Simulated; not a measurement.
**Angle-resolved view of bilayer T-CdI2**

Aim: the bands that angle-resolved photoemission would see on bilayer T-CdI2, and the vacuum level. Spin–orbit coupling is left out of the bands unless a step names it.

Main program and level: unnamed code; DFT, PBEsol, plane-wave PAW, default files, scalar-relativistic.

### Step 1. The structure

The cell holds 6 atoms: 4 I and 2 Cd. Its edges and angles: a = 4.244 Å, b = 4.244 Å, c = 25.278 Å, α = 90.0°, β = 90.0°, γ = 120.0°. It derives from CdI2. How the cell was made: sheets cut from a layered crystal; 2 sheets; fields of 0 to 0.4 V/Å follow. Regions: L1, 1 atom (1 I); L2, 1 atom (1 Cd); L3, 1 atom (1 I); rest, 3 atoms (2 I and 1 Cd). Vacuum lies along c.

Coordinates:

```cif
data_structure
_symmetry_space_group_name_H-M 'P 1'
_symmetry_Int_Tables_number 1
_cell_length_a 4.2440
_cell_length_b 4.2440
_cell_length_c 25.2775
_cell_angle_alpha 90.000
_cell_angle_beta 90.000
_cell_angle_gamma 120.000
_cell_volume 394.29
loop_
_atom_site_label
_atom_site_type_symbol
_atom_site_fract_x
_atom_site_fract_y
_atom_site_fract_z
_atom_site_occupancy
I1 I 0.33333 0.66667 0.70329 1
Cd2 Cd 0.00000 0.00000 0.63567 1
I3 I 0.66667 0.33333 0.56805 1
I4 I 0.33333 0.66667 0.43195 1
Cd5 Cd 0.00000 0.00000 0.36433 1
I6 I 0.66667 0.33333 0.29671 1
```

### Step 2. Relaxing the atoms

Levels and vacuum steps follow bond lengths, so the atoms are relaxed first. A dispersion term is on, which sets the spacing of the sheets.

Input file input.yaml:

```yaml
crystal:
  lattice:
    - [4.244, 0.0, 0.0]
    - [-2.122, 3.675411814, 0.0]
    - [0.0, 0.0, 25.2775256]
  atoms:
    - { symbol: I, position: [0.333333333, 0.666666667, 0.703293743] }
    - { symbol: Cd, position: [0.0, 0.0, 0.635673881] }
    - { symbol: I, position: [0.666666667, 0.333333333, 0.568054019] }
    - { symbol: I, position: [0.333333333, 0.666666667, 0.431945981] }
    - { symbol: Cd, position: [0.0, 0.0, 0.364326119] }
    - { symbol: I, position: [0.666666667, 0.333333333, 0.296706257] }
kpoints:
  mp_grid: { grid: [6, 6, 1] }
scf:
  occupations: { method: fermi_dirac, width: 0.02 }
  n_extra_bands: 8
hamiltonian:
  xc: pbesol
  pseudopotentials: { kind: paw }
  dispersion: d3bj
output:
  forces: true
  write_potential: true
  volumetric_format: []
relax:
  f_tol: 0.03
  max_steps: 45
```

Command:

```
$ dft run input.yaml --threads 4 --pin off --max-ram 11264MiB --backend cpu --events-out ev --progress --plain --runs-dir out
```

Numbers of over 12 decimals in the logs are rounded to 6 here.

The program printed:

```text
scf.n_extra_bands = 8 over 54 filled bands (N_el = 108.0): the run solves 62 bands
Engine: dft, aarch64-unknown-linux-gnu
Pseudopotentials: kind: paw
Pseudopotential: I, paw, valence charge 17, recommended cutoff 420 eV (normal), I.paw
Pseudopotential: Cd, paw, valence charge 20, recommended cutoff 420 eV (normal), Cd.paw
Functional definition: PBEsol
  exchange = pbesol_x
  correlation = pbesol_c
Crystal: 6 atoms, lattice volume = 394.290 Å³
Basis set: ecut = 420 eV, 7675 PW (Γ), exchange–correlation on 60×60×360 points (8 copies of the dense FFT grid, shifted against one another)
Bands: 62, of which v1, the nominal top of the filled ones, is band 54 counted from 1 (53 counted from 0)
Symmetry: 12 space group operations
Space group: P-3m1 (ITA 164), of the structure as read, at distance tolerance 7.3e-5 Å
k-points: 7 of 36
Non-local potential: I, projectors of the file, l = 0: 2, l = 1: 2, l = 2: 2, l = 3: 2
Non-local potential: Cd, projectors of the file, l = 0: 3, l = 1: 2, l = 2: 2, l = 3: 1
PAW form: soft (Blöchl's): semilocal exchange-correlation on the pseudo side does not see the compensation charge
PAW frozen core: I, regenerated for the run's functional, and the local potential with it (the file was generated under x = pbe(κ = 0.804, μ = 0.219515), c = pbe(β = 0.066725))
PAW frozen core: Cd, regenerated for the run's functional, and the local potential with it (the file was generated under x = pbe(κ = 0.804, μ = 0.219515), c = pbe(β = 0.066725))
PAW one-centre angular grid: I, 590 points (default); XC on 64 Gauss nodes
PAW one-centre angular grid: Cd, 590 points (default); XC on 64 Gauss nodes
Initial density: superposition of atomic densities (neutral atoms: chi_scale 0, normalization atom), corrected by the library's trained network
Initial wavefunctions: pseudopotential atomic-orbital guess
Functional: x = pbesol(κ = 0.804, μ = 0.123457), c = pbesol(β = 0.046)
SCF iter   1: F=—  HF=-46102.156497 eV  |F-HF|=—  |Δ(HF+E_count)|=         —  Δρ=2.38e-3  dr2=2.37e-2  ethr=1.77e-3  ⟨swp⟩=16.1  Hψ=2291  notcnv=0  defer=1
preconditioner: auto → Resta (q_TF=auto, 2.199 Å⁻¹)  ε∞=2.6  [insulator: Δε(μ)=2.338 eV  Ē_g=10.624 eV  σ=0.020 eV  W_gap=1.00  n_scr=82 (ndim 8)  ℏωp=13.5 eV  f_vac=0.483  D(μ)=0.00/eV (n_scr^D=0)  ε∞_Penn≈2.6  vacuum switching on, ρ_ref=8.2e-3 e/Å³]
SCF iter   2: F=—  HF=-46102.150637 eV  |F-HF|=—  |Δ(HF+E_count)|=   5.86e-3  Δρ=9.45e-4  dr2=5.14e-3  ethr=2.20e-5  ⟨swp⟩=3.4  Hψ=824  notcnv=0  defer=24
SCF iter   3: F=—  HF=-46102.150146 eV  |F-HF|=—  |Δ(HF+E_count)|=   4.91e-4  Δρ=3.27e-4  dr2=7.59e-4  ethr=4.76e-6  ⟨swp⟩=2.7  Hψ=623  notcnv=0  defer=24
SCF iter   4: F=—  HF=-46102.150141 eV  |F-HF|=—  |Δ(HF+E_count)|=   4.76e-6  Δρ=1.42e-4  dr2=8.32e-5  ethr=7.03e-7  ⟨swp⟩=2.0  Hψ=564  notcnv=0  defer=24
SCF iter   5: F=—  HF=-46102.150198 eV  |F-HF|=—  |Δ(HF+E_count)|=   5.65e-5  Δρ=4.95e-5  dr2=3.90e-5  ethr=7.70e-8  ⟨swp⟩=2.3  Hψ=609  notcnv=0  defer=24
SCF iter   6: F=-46102.150200 eV  HF=-46102.150199 eV  |F-HF|=1.09e-6  |Δ(HF+E_count)|=   1.33e-6  Δρ=1.64e-5  dr2=1.95e-6  ethr=2.08e-8  ⟨swp⟩=11.4  Hψ=3733  notcnv=0
SCF 1 converged in 6 iterations: F = -46102.150200 eV  dr2 = 1.95e-6
  greatest PAW one-centre occupation: 1.000 electrons in one spin orbital (limit 2), on the Cd atom at site 4 (counted from 0), in its partial waves of l = 0
relax step   1: F+E_penalty+E_count = -46102.15020012 eV  Δ(F+E_penalty+E_count) = +0.000e0 eV  max|allowed force component| = 1.494e-1 eV/Å  Δτ_max = 0.0000 Å  (6 SCF iters, dr2 threshold 2.25e-5 eV, accepted)
Initial density: handed on by an earlier stage of this run
Initial wavefunctions: those handed on with the density
iter 1 solved again at ethr=4.18e-5 eV; its pass at ethr=3.10e-3 eV (dr2=4.51e-2 eV) is discarded
SCF iter   1: F=—  HF=-46102.185105 eV  |F-HF|=—  |Δ(HF+E_count)|=         —  Δρ=4.39e-3  dr2=4.48e-2  ethr=4.18e-5  ⟨swp⟩=2.6  Hψ=1934  notcnv=0  defer=25
preconditioner: auto → Resta (q_TF=auto, 2.199 Å⁻¹)  ε∞=2.6  [insulator: Δε(μ)=2.411 eV  Ē_g=10.712 eV  σ=0.020 eV  W_gap=1.00  n_scr=82 (ndim 8)  ℏωp=13.5 eV  f_vac=0.494  D(μ)=0.00/eV (n_scr^D=0)  ε∞_Penn≈2.6  vacuum switching on, ρ_ref=8.3e-3 e/Å³]
SCF iter   2: F=—  HF=-46102.181712 eV  |F-HF|=—  |Δ(HF+E_count)|=   3.39e-3  Δρ=2.36e-3  dr2=1.30e-2  ethr=4.14e-5  ⟨swp⟩=2.0  Hψ=440  notcnv=0  defer=25
SCF iter   3: F=—  HF=-46102.182065 eV  |F-HF|=—  |Δ(HF+E_count)|=   3.53e-4  Δρ=3.13e-4  dr2=1.15e-3  ethr=1.21e-5  ⟨swp⟩=2.4  Hψ=599  notcnv=0  defer=25
SCF iter   4: F=—  HF=-46102.181691 eV  |F-HF|=—  |Δ(HF+E_count)|=   3.75e-4  Δρ=1.13e-4  dr2=1.07e-4  ethr=1.06e-6  ⟨swp⟩=2.9  Hψ=698  notcnv=0  defer=25
SCF iter   5: F=—  HF=-46102.181688 eV  |F-HF|=—  |Δ(HF+E_count)|=   2.90e-6  Δρ=4.57e-5  dr2=9.03e-6  ethr=9.93e-8  ⟨swp⟩=2.0  Hψ=513  notcnv=0  defer=25
SCF iter   6: F=-46102.181689 eV  HF=-46102.181689 eV  |F-HF|=2.74e-7  |Δ(HF+E_count)|=   9.82e-7  Δρ=1.19e-5  dr2=5.82e-7  ethr=1.29e-9  ⟨swp⟩=11.1  Hψ=3521  notcnv=0
SCF 2 converged in 6 iterations: F = -46102.181689 eV  dr2 = 5.82e-7
  Residual-converged pass: ⟨swp⟩=1.0  Hψ=462  notcnv=0  max |occ|·‖R‖ = 7.0e-9 eV (tolerance 1.0e-8 eV)  dr2=5.82e-7  dr2_onsite=2.44e-8  max |Δocc| = 0.0e0
relax step   2: F+E_penalty+E_count = -46102.18168886 eV  Δ(F+E_penalty+E_count) = -3.149e-2 eV  max|allowed force component| = 3.794e-2 eV/Å  Δτ_max = 0.1931 Å  (6 SCF iters, dr2 threshold 1.39e-6 eV, accepted)
SCF iter   1: F=—  HF=-46102.180566 eV  |F-HF|=—  |Δ(HF+E_count)|=         —  Δρ=2.80e-3  dr2=1.80e-2  ethr=1.67e-4  ⟨swp⟩=8.3  Hψ=1321  notcnv=0  defer=25
preconditioner: auto → Resta (q_TF=auto, 2.199 Å⁻¹)  ε∞=2.6  [insulator: Δε(μ)=2.381 eV  Ē_g=10.699 eV  σ=0.020 eV  W_gap=1.00  n_scr=82 (ndim 8)  ℏωp=13.5 eV  f_vac=0.499  D(μ)=0.00/eV (n_scr^D=0)  ε∞_Penn≈2.6  vacuum switching on, ρ_ref=8.3e-3 e/Å³]
SCF iter   2: F=—  HF=-46102.179417 eV  |F-HF|=—  |Δ(HF+E_count)|=   1.15e-3  Δρ=1.55e-3  dr2=5.40e-3  ethr=1.67e-5  ⟨swp⟩=2.4  Hψ=540  notcnv=0  defer=25
SCF iter   3: F=—  HF=-46102.179636 eV  |F-HF|=—  |Δ(HF+E_count)|=   2.19e-4  Δρ=1.72e-4  dr2=7.70e-4  ethr=5.00e-6  ⟨swp⟩=2.0  Hψ=590  notcnv=0  defer=25
SCF iter   4: F=—  HF=-46102.179515 eV  |F-HF|=—  |Δ(HF+E_count)|=   1.21e-4  Δρ=9.26e-5  dr2=4.23e-5  ethr=7.13e-7  ⟨swp⟩=2.0  Hψ=467  notcnv=0  defer=25
SCF iter   5: F=—  HF=-46102.179281 eV  |F-HF|=—  |Δ(HF+E_count)|=   2.35e-4  Δρ=2.61e-5  dr2=5.50e-6  ethr=3.92e-8  ⟨swp⟩=2.0  Hψ=591  notcnv=0  defer=25
SCF iter   6: F=—  HF=-46102.179280 eV  |F-HF|=—  |Δ(HF+E_count)|=   3.85e-7  Δρ=9.67e-6  dr2=2.59e-7  ethr=5.10e-9  ⟨swp⟩=3.0  Hψ=773  notcnv=0  defer=25
SCF iter   7: F=-46102.179280 eV  HF=-46102.179280 eV  |F-HF|=7.80e-9  |Δ(HF+E_count)|=   1.35e-7  Δρ=3.07e-6  dr2=3.22e-8  ethr=9.26e-11  ⟨swp⟩=10.0  Hψ=2846  notcnv=0
SCF 3 converged in 7 iterations: F = -46102.179280 eV  dr2 = 3.22e-8
relax step   3: F+E_penalty+E_count = -46102.17928026 eV  Δ(F+E_penalty+E_count) = +2.409e-3 eV  max|allowed force component| = 1.105e-1 eV/Å  Δτ_max = 0.1086 Å  (7 SCF iters, rejected (line search))
SCF iter   1: F=—  HF=-46102.184618 eV  |F-HF|=—  |Δ(HF+E_count)|=         —  Δρ=1.71e-3  dr2=6.46e-3  ethr=6.20e-5  ⟨swp⟩=6.1  Hψ=1091  notcnv=0  defer=25
preconditioner: auto → Resta (q_TF=auto, 2.199 Å⁻¹)  ε∞=2.6  [insulator: Δε(μ)=2.406 eV  Ē_g=10.707 eV  σ=0.020 eV  W_gap=1.00  n_scr=82 (ndim 8)  ℏωp=13.5 eV  f_vac=0.496  D(μ)=0.00/eV (n_scr^D=0)  ε∞_Penn≈2.6  vacuum switching on, ρ_ref=8.3e-3 e/Å³]
SCF iter   2: F=—  HF=-46102.184171 eV  |F-HF|=—  |Δ(HF+E_count)|=   4.47e-4  Δρ=9.41e-4  dr2=1.93e-3  ethr=5.98e-6  ⟨swp⟩=1.6  Hψ=510  notcnv=0  defer=25
SCF iter   3: F=—  HF=-46102.184202 eV  |F-HF|=—  |Δ(HF+E_count)|=   3.11e-5  Δρ=7.30e-5  dr2=4.63e-5  ethr=1.79e-6  ⟨swp⟩=2.0  Hψ=563  notcnv=0  defer=25
SCF iter   4: F=—  HF=-46102.183999 eV  |F-HF|=—  |Δ(HF+E_count)|=   2.03e-4  Δρ=3.95e-5  dr2=2.47e-5  ethr=4.29e-8  ⟨swp⟩=2.1  Hψ=594  notcnv=0  defer=25
SCF iter   5: F=—  HF=-46102.183997 eV  |F-HF|=—  |Δ(HF+E_count)|=   2.50e-6  Δρ=9.20e-6  dr2=3.61e-7  ethr=2.29e-8  ⟨swp⟩=2.0  Hψ=460  notcnv=0  defer=25
SCF iter   6: F=-46102.183997 eV  HF=-46102.183997 eV  |F-HF|=1.49e-8  |Δ(HF+E_count)|=   1.25e-7  Δρ=3.17e-6  dr2=3.17e-8  ethr=9.26e-11  ⟨swp⟩=10.6  Hψ=2918  notcnv=0
SCF 4 converged in 6 iterations: F = -46102.183997 eV  dr2 = 3.17e-8
relax step   4: F+E_penalty+E_count = -46102.18399669 eV  Δ(F+E_penalty+E_count) = -2.308e-3 eV  max|allowed force component| = 1.721e-2 eV/Å  Δτ_max = 0.0433 Å  (6 SCF iters, accepted)
NSCF: frozen V_eff on 7 k-points
the band table was solved once a step of the walk had ended and its energy, with any forces and stress, was formed, with the checks that follow a solve (2408 applications of the Hamiltonian). They found nothing against the state; the energy, forces and stress were not computed again (output.eigenvalues in the input reference)
SCF converged after 6 iterations
Free energy (F): -46102.183997 eV
Harris-Foulkes:  -46102.183997 eV  (|F-HF|=1.49e-8)
Internal energy: -46102.183997 eV  (E = F + TS)
E sigma→0 (E₀):  -46102.183997 eV
Fermi energy:    1.658464 eV
--- Per-component energies (eV) ---
  E_band       = -3136.367276
  E_kinetic    = 1766.192056
  E_local      = -91931.414622  (includes V_loc(G=0)·N_el)
  E_nonlocal   = -280.516898
  E_hartree    = 45506.074650
  E_xc         = -857.823389
  E_vxc        = -953.392617  (∫ρ·V_xc dr)
  E_paw        = -26975.350209  (= ΣΔE_a)
  E_vpaw       = -2749.403522  (= ΣTr[D̂ρ^β])
  E_aug_tail   = 0.000125  (compensation charges beyond the density's cutoff)
  E_ewald      = 26669.914018
  E_disp       = -1.592215  (pairwise vdW)
  E_core_change = 2.332488  (= ΣΔE_core)
  E_smearing   = -0.000000  (= −TS)
  E_closure    = -0.000000  (closes the sum)
  Σ components = -46102.183997   (vs F -46102.183997, Δ=0.00e0)
--- Forces (eV/Å), atoms counted from 1 ---
  atom   1  I      0.00000000     0.00000000    -0.00351369
  atom   2  Cd    -0.00000000    -0.00000000    -0.01721105
  atom   3  I      0.00000000    -0.00000000     0.01642002
  atom   4  I      0.00000000     0.00000000    -0.01642002
  atom   5  Cd     0.00000000     0.00000000     0.01721105
  atom   6  I      0.00000000    -0.00000000     0.00351369
  max |Σ_I F_I| component: 8.67e-18 eV/Å
--- Band table (eV; the first three rows and the last of 7) ---
  k-point 0: bands = [... 50 lower, 0.3124, 0.3124, 0.4241, 0.4241, 3.1039, 3.7815, 4.7451, 4.7973, ... 4 higher]
  k-point 1: bands = [... 50 lower, -0.2419, 0.2749, 0.3113, 0.4479, 3.7286, 3.9330, 5.4268, 5.5743, ... 4 higher]
  k-point 2: bands = [... 50 lower, -0.2215, 0.1254, 0.1912, 0.3705, 3.1335, 3.4936, 5.5054, 5.5895, ... 4 higher]
  k-point 6: bands = [... 50 lower, -0.4830, -0.4830, 0.1357, 0.1357, 3.3006, 3.8761, 6.2874, 6.2874, ... 4 higher]
--- Relaxed structure (4 steps of the walk, 3 accepted, 0 SCFs on fresh bases) ---
  F+E_penalty+E_count = -46102.18399669 eV   max|allowed force component| = 1.721e-2 eV/Å
  atoms:
    - { symbol: I, position: [0.333333, 0.666667, 0.694307] }
    - { symbol: Cd, position: [-3.4574103364010886e-18, 0, 0.627831] }
    - { symbol: I, position: [0.666667, 0.333333, 0.561494] }
    - { symbol: I, position: [0.333333, 0.666667, 0.438506] }
    - { symbol: Cd, position: [3.457410336401088e-18, 0, 0.372169] }
    - { symbol: I, position: [0.666667, 0.333333, 0.305693] }
```

Elapsed: 9.1 s, on 4 threads of Arm Neoverse V1, shared host; peak memory 0.9 GiB.

The steps of the relaxation:

```csv
step,energy less that of the first step (eV),largest force component (eV/Å)
1,0.0000,0.1494
2,-0.0315,0.0379
3,-0.0291,0.1105
4,-0.0338,0.0172
```

Relaxation step 3 was tried and not accepted.

Forces are held to the 12 operations that the run works with; a distortion that breaks them can't arise in this run.

The atoms that moved most (Å):

```csv
atom,dx,dy,dz,length
I6,0.000,0.000,0.227,0.227
I1,0.000,0.000,-0.227,0.227
Cd5,0.000,0.000,0.198,0.198
Cd2,0.000,0.000,-0.198,0.198
I3,0.000,0.000,-0.166,0.166
I4,0.000,0.000,0.166,0.166
```

Final coordinates:

```xyz
6
Lattice="4.2440 0.0000 0.0000 -2.1220 3.6754 0.0000 0.0000 0.0000 25.2775" Properties=species:S:1:pos:R:3
I     0.0000    2.4503   17.5504
Cd    0.0000    0.0000   15.8700
I     2.1220    1.2251   14.1932
I     0.0000    2.4503   11.0843
Cd    0.0000    0.0000    9.4075
I     2.1220    1.2251    7.7272
```

Numbers from this step:

```
free energy                                                         : -46102.1840 eV
Fermi energy                                                        : 1.658 eV
symmetry operations                                                 : 12
gap on the k-mesh                                                   : 2.403 eV
ionisation potential, upper face                                    : 6.287 eV
upper vacuum level less the lowest empty level (Kohn–Sham affinity) : 3.885 eV
ionisation potential, lower face                                    : 6.287 eV
```

The relaxation ends 5.6 meV an atom lower, with a largest force component of 0.017 eV/Å.

(Continued in part 2 of 3.)

[Logs are printed without paths, hosts, clocks, repeated set-up lines and the standing remarks that a program may print on its own settings, such as how far it seeks lower states.]

[Hosts, paths, dates, database ids (printed as entryN), source tags and the programs' standing remarks are cut or masked in the printed files.]

[Maps of the electrostatic potential energy from the program leave out the sawtooth potential of an applied field or a dipole correction, so their vacuum need not be flat; work functions include it.]
